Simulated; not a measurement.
The system is BP, space group F-43m.

```xyz
2
Lattice="0.0000 2.2915 2.2915 2.2915 0.0000 2.2915 2.2915 2.2915 0.0000" Properties=species:S:1:pos:R:3 pbc="T T T"
B     0.0000    0.0000    0.0000
P     3.4372    3.4372    3.4372
```

Level of theory: DFT LDA, scalar-relativistic, plane waves, PAW. Run with cutoff 420 eV, 10×10×10 k-mesh, Gaussian occupations, smearing width 0.01 eV, band mesh 18×18×18, V/V0 1.03. Semilocal functionals usually give gaps that are too small, and light masses that are too light along with them. Without spin–orbit coupling the valence top is threefold; the coupling would split off one band and change the heavy-hole masses.

Predict the electronic bands.

The 8 valence electrons fill 4 bands exactly, which allows a gap. On this path the gap is indirect, 1.24 eV, with the valence top at Γ and the conduction bottom between Γ and X. The least direct gap is 3.33 eV.

The electronic bands at the labelled points (eV, zero at the Fermi level of the run; v1 is the highest filled band, c1 the lowest empty one):

```tsv
point	v3	v2	v1	c1	c2	c3
Γ	-0.61	-0.61	-0.61	2.72	2.72	2.72
halfway	-4.25	-3.26	-3.26	1.16	4.23	6.88
X	-8.95	-4.61	-4.61	0.74	0.96	11.06
halfway	-8.83	-5.53	-4.46	1.00	2.31	10.36
U	-8.54	-6.67	-4.01	1.49	5.23	8.83
jump to K	-8.54	-6.67	-4.01	1.49	5.23	8.83
halfway	-5.42	-4.38	-1.67	3.81	4.36	5.34
Γ	-0.61	-0.61	-0.61	2.72	2.72	2.72
halfway	-5.34	-1.70	-1.70	3.21	4.05	4.05
L	-9.41	-2.32	-2.32	2.98	4.04	4.04
halfway	-8.84	-5.03	-3.64	3.49	4.45	7.43
W	-8.43	-6.13	-5.93	4.62	5.97	6.36
halfway	-8.73	-5.40	-5.34	2.25	2.63	9.31
X	-8.95	-4.61	-4.61	0.74	0.96	11.06
```

The electronic bands as a text plot (rows in eV, shown from -8.6 to 2.7 only):

```
    2.5 |++            +    ++        ++                     +
    2.0 |  ++     +        +                                  +
    1.5 |    +     ++    ++                                   ++
    1.1 |     ++     ++++                                      ++
    0.6 |       ++++++
    0.1 |
   -0.3 |
   -0.8 |**                        ********
   -1.3 |                        **  *  *  *
   -1.8 |  **                   *           ***
   -2.2 |                     **   **    **    *****
   -2.7 |    *              **     **             ***
   -3.2 |     **                 **                 **
   -3.7 |       **         *               *          *
   -4.1 |     **  *      **      **                  * *
   -4.6 |          ******       *                               *
   -5.1 |             *                               * *     **
   -5.5 |       **     *      ***           *          * *  **
   -6.0 |               *   **                            ***
   -6.5 |                **   **                        **
   -7.0 |         *        *                 **
   -7.4 |                   **
   -7.9 |                                      *
   -8.4 |          **     **                           ******
         Γ           X  U|K            Γ         L        W     X
```

Measured cost of this study's runs, whether or not they are used above (LDA, BP, 2 atoms, cutoff 420 eV), all on 4 threads of Arm Neoverse V2, shared host:

| run | k-mesh | dense mesh | runs | wall time |
| --- | --- | --- | --- | --- |
| SCF | 6×6×6 | – | 1 | 0.24 s |
| SCF | 10×10×10 | – | 7 | 0.35 to 0.46 s each |
| SCF, dense-mesh levels and bands, from a saved state | 10×10×10 | 18×18×18 | 5 | 1.2 to 1.3 s each |
| SCF and states at listed k-points, from a saved state | 10×10×10 | – | 18 | 0.49 to 0.88 s each |
| SCF, dense-mesh levels and bands, from a saved state | 10×10×10 | 20×20×20 | 1 | 1.3 s |

[Launcher and loader lines and one remark on files are left out of these logs.]

[Logs are printed without paths, hosts, clocks, repeated set-up lines and the standing remarks that a program may print on its own settings, such as how far it seeks lower states.]

[Hosts, paths, dates, database ids (printed as entryN), source tags and the programs' standing remarks are cut or masked in the printed files.]
